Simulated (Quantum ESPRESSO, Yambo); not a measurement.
Related calculations, starting from GaAs (F-43m).

```xyz
2
Lattice="0.0000 2.8269 2.8269 2.8269 0.0000 2.8269 2.8269 2.8269 0.0000" Properties=species:S:1:pos:R:3 pbc="T T T"
Ga    0.0000    0.0000    0.0000
As    1.4134    1.4134    1.4134
```

The cell and positions come from the Crystallography Open Database and are kept as given unless a step says otherwise.

G0W0 on PBE (4×4×4 mesh, Godby-Needs plasmon pole) with the screening cutoff raised and the other setting held. Program: Yambo 5.3.0.

| run | 1000 × cutoff^(−3/2) (eV^(−3/2)) | G0W0 gap (eV) |
| --- | --- | --- |
| 124 bands, screening to 442.2 eV | 0.1075 | 1.186 |
| 124 bands, screening to 285.7 eV | 0.2071 | 1.179 |
| 124 bands, screening to 142.9 eV | 0.5854 | 1.176 |
| 124 bands, screening to 88.4 eV | 1.203 | 1.172 |

Fit the values against 1000 × cutoff^(−3/2) by a straight line and predict the withheld run, 124 bands, screening to 353.7 eV (1000 × cutoff^(−3/2) = 0.1503). How good is the prediction?

Least squares: the means are x = 0.5258 and y = 1.179 eV; Σ(x − x̄)(y − ȳ) = -0.007756 and Σ(x − x̄)² = 0.7389, so the slope is -0.0105.

G0W0: 1.184 −0.01050 x eV, with an r.m.s. residual of 0.002 eV. It predicts 1.182 eV; the run gave 1.183 eV, a miss of +0.001 eV, 7 % of the range of the series. The prediction is good.

With all rows in place the slope between neighbours lies between -0.08736 and -0.005902, so the series is no line and its intercept is not to be trusted; the two rows nearest to it give 1.196 eV.

Bands and cutoff are coupled, so one setting never gives the basis limit.

Limits: not at the basis limit; no spin-orbit coupling; coarse k mesh.

Measured cost of this study's runs, whether or not they are used above (PBE, GaAs, 2 atoms, cutoff 104 Ry), all on 4 MPI ranks of Arm Neoverse V2, shared host:

| program | run | k-mesh | bands | wall time |
| --- | --- | --- | --- | --- |
| Quantum ESPRESSO's pw.x | SCF | 6×6×6 | – | 12 s |
| Quantum ESPRESSO's pw.x | states at fixed density | 4×4×4 | 427 | 74 s |

Each time is that of one step. Some steps read the files of earlier runs, which need not all be listed here.

[Paths, hosts, dates, memory and timing lines, banners, echoed tables and standing remarks are left out of the program output.]

[Logs are printed without paths, hosts, clocks, repeated set-up lines and the standing remarks that a program may print on its own settings, such as how far it seeks lower states.]

[Runs of the session that timed out or met a known fault of the program may be left out.]

[Hosts, paths, dates, database ids (printed as entryN), source tags and the programs' standing remarks are cut or masked in the printed files.]

[This study's Quantum ESPRESSO runs used version 7.5.]
